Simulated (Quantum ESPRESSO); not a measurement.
# CoTe2 (Mattagamite): orders under biaxial strain, part 2 of 2

Wanted: the trend of the moments of CoTe2 (Mattagamite) with biaxial strain.

Quantum ESPRESSO 7.5; PBEsol with U = 3.5 eV on Co d (ortho-atomic projectors); plane waves with GBRV 1.5 PBEsol potentials, no spin-orbit coupling.

So far, absolute magnetization (μB): step 2 (biaxial 0.94, ferro ++) 2.59; step 3 (biaxial 0.94, antiferro +-) 1.98.

The database entry behind the starting cell is an old determination (1938), so it need not match the best structure at ambient conditions.

### 4. Biaxial 0.94, no spin polarisation

The input, pw.in:

```
&CONTROL
  calculation = 'scf'
  prefix = 'pwscf'
  outdir = './tmp'
  pseudo_dir = './pseudo'
  disk_io = 'nowf'
  tprnfor = .true.
  tstress = .true.
/
&SYSTEM
  ibrav = 0
  nat = 6
  ntyp = 2
  ecutwfc = 40
  ecutrho = 280
  nbnd = 39
  occupations = 'smearing'
  smearing = 'fd'
  degauss = 0.00734986
/
&ELECTRONS
  conv_thr = 1.2d-08
  electron_maxstep = 150
  mixing_beta = 0.3
/
ATOMIC_SPECIES
Co     58.9332 co_pbesol_v1.2.uspp.F.UPF
Te    127.6000 te_pbesol_v1.uspp.F.UPF
CELL_PARAMETERS angstrom
   4.9829400000    0.0000000000    0.0000000000
   0.0000000000    5.9201200000    0.0000000000
   0.0000000000    0.0000000000    3.8820000000
ATOMIC_POSITIONS crystal
Co      0.0000000000    0.0000000000    0.0000000000
Co      0.5000000000    0.5000000000    0.5000000000
Te      0.2200000000    0.3600000000    0.0000000000
Te      0.2800000000    0.8600000000    0.5000000000
Te      0.7800000000    0.6400000000    0.0000000000
Te      0.7200000000    0.1400000000    0.5000000000
K_POINTS automatic
6 6 6 0 0 0
HUBBARD {ortho-atomic}
U Co-3d 3.5000
```

On the command line:

```bash
OMP_NUM_THREADS=1 mpirun -n 4 pw.x -nk 4 -in pw.in > pw.out
```

Output:

```text
     [... lines left out ...]
Program PWSCF v.7.5 starts
     [... lines left out ...]
     number of atoms/cell      =            6
     [... lines left out ...]
     number of electrons       =        58.00
     number of Kohn-Sham states=           39
     kinetic-energy cutoff     =      40.0000  Ry
     charge density cutoff     =     280.0000  Ry
     scf convergence threshold =      1.2E-08
     [... lines left out ...]
      8 Sym. Ops., with inversion, found ( 4 have fractional translation)
     [... lines left out ...]
     number of k points=    64  Fermi-Dirac smearing, width (Ry)=  0.0073
     [... lines left out ...]
     iteration # 25     ecut=    40.00 Ry     beta= 0.30
     [... lines left out ...]
     Tr[ns(  1)] =   8.12394
     [... lines left out ...]
     Tr[ns(  2)] =   8.12394
     [... lines left out ...]
     the Fermi energy is    12.6917 ev
!    total energy              =    -701.95552726 Ry
     estimated scf accuracy    <          8.3E-09 Ry
     smearing contrib. (-TS)   =      -0.01021185 Ry
     [... lines left out ...]
     convergence has been achieved in  25 iterations
     [... lines left out ...]
     Total force =     0.072783     Total SCF correction =     0.000006
     [... lines left out ...]
          total   stress  (Ry/bohr**3)                   (kbar)     P=      142.25
     [... lines left out ...]
```

It took 87 s on 4 MPI ranks of Arm Neoverse V2, shared host; peak memory 0.57 GiB; 5.8 min of CPU time.

Read from the output:

| Property | Result |
| --- | --- |
| smearing term TS | 0.1389 eV |
| pressure | 14.23 GPa |
| final state | non-magnetic (no spin polarisation) |

### 5. Biaxial 1.04, no spin polarisation

pw.in, as its differences from that of step 4:

```diff
@@ -29,4 +29,4 @@
 CELL_PARAMETERS angstrom
-   4.9829400000    0.0000000000    0.0000000000
-   0.0000000000    5.9201200000    0.0000000000
+   5.5130400000    0.0000000000    0.0000000000
+   0.0000000000    6.5499200000    0.0000000000
    0.0000000000    0.0000000000    3.8820000000
```

Output:

```text
     [... lines left out ...]
Program PWSCF v.7.5 starts
     [... lines left out ...]
     number of atoms/cell      =            6
     [... lines left out ...]
     number of electrons       =        58.00
     number of Kohn-Sham states=           39
     kinetic-energy cutoff     =      40.0000  Ry
     charge density cutoff     =     280.0000  Ry
     scf convergence threshold =      1.2E-08
     [... lines left out ...]
      8 Sym. Ops., with inversion, found ( 4 have fractional translation)
     [... lines left out ...]
     number of k points=    64  Fermi-Dirac smearing, width (Ry)=  0.0073
     [... lines left out ...]
     iteration # 20     ecut=    40.00 Ry     beta= 0.30
     [... lines left out ...]
     Tr[ns(  1)] =   7.99058
     [... lines left out ...]
     Tr[ns(  2)] =   7.99058
     [... lines left out ...]
     the Fermi energy is     9.2035 ev
!    total energy              =    -701.97710508 Ry
     estimated scf accuracy    <          9.3E-09 Ry
     smearing contrib. (-TS)   =      -0.01313146 Ry
     [... lines left out ...]
     convergence has been achieved in  20 iterations
     [... lines left out ...]
     Total force =     0.020085     Total SCF correction =     0.000021
     [... lines left out ...]
```

Elapsed: 80 s, on 4 MPI ranks; peak memory 0.7 GiB.

The run was cut off at the time limit after its SCF loop had closed; no result of it is taken.

### 6. All points

The runs not shown differ from these in the moved quantity alone.

States, by row:

| biaxial | ferro ++ | antiferro +- | no spin polarisation |
| --- | --- | --- | --- |
| 0.94 | ferromagnetic | antiferromagnetic | non-magnetic |
| 0.96 | ferromagnetic | antiferromagnetic | non-magnetic |
| 0.98 | ferromagnetic | antiferromagnetic | non-magnetic |
| 1 | ferromagnetic | antiferromagnetic | non-magnetic |
| 1.02 | ferromagnetic | antiferromagnetic | non-magnetic |
| 1.04 | ferromagnetic | - | - |
| 1.06 | - | - | - |

Table of largest site moment by biaxial:

| biaxial (factor) | ferro ++ (μB) | antiferro +- (μB) |
| --- | --- | --- |
| 0.9400 | 1.06 | 0.830 |
| 0.9600 | 1.12 | 0.956 |
| 0.9800 | 1.19 | 1.08 |
| 1.0000 | 1.26 | 1.21 |
| 1.0200 | 1.32 | 1.32 |
| 1.0400 | 1.38 | - |
| 1.0600 | - | - |

Table of energy less that of the parallel start by biaxial; values in meV a seeded atom:

| biaxial (factor) | antiferro +- | no spin polarisation |
| --- | --- | --- |
| 0.9400 | 93.7 | 168 |
| 0.9600 | 107 | 213 |
| 0.9800 | 119 | 259 |
| 1.0000 | 127 | 307 |
| 1.0200 | 132 | 358 |
| 1.0400 | - | - |
| 1.0600 | - | - |

The energy over the lowest by biaxial; values in meV an atom:

| biaxial (factor) | ferro ++ | antiferro +- | no spin polarisation |
| --- | --- | --- | --- |
| 0.9400 | 157 | 188 | 213 |
| 0.9600 | 70.1 | 106 | 141 |
| 0.9800 | 20.0 | 59.6 | 106 |
| 1.0000 | 0 | 42.4 | 102 |
| 1.0200 | 4.14 | 48.3 | 123 |
| 1.0400 | 27.6 | - | - |
| 1.0600 | - | - | - |

### 7. Summary of results

| Property | Result |
| --- | --- |
| moment, parallel start | 1.06 to 1.38 μB |
| states met from these starts | antiferromagnetic and ferromagnetic |

**Reading.** The moment of the parallel start goes from 1.06 μB at 0.94 to 1.38 μB at 1.04. The net moment of the cell goes from 1.99 to 2.05 μB. The radius of the spheres follows the nearest distance, so part of the change of the site moments is the spheres'. The largest moment of the start antiferro +- lies between 0.830 and 1.32 μB. Dashes mark runs that did not finish or were not started for lack of time. The start antiferro +- lies over the parallel one at every finished point, by 93.7 to 132 meV a seeded atom. Energies are free energies at an electronic temperature of 1160 K, which lowers moments and differences where the moments are itinerant.

[Logs and program files are shortened in this print: banners, set-up blocks, solver, clock and traceback lines can be left out without a mark of their own.]

[Logs are printed without paths, hosts, clocks, repeated set-up lines and the standing remarks that a program may print on its own settings, such as how far it seeks lower states.]

[Hosts, paths, dates, database ids (printed as entryN), source tags and the programs' standing remarks are cut or masked in the printed files.]

[Where a cell is said to come from a database of computed structures, the database is the Materials Project.]
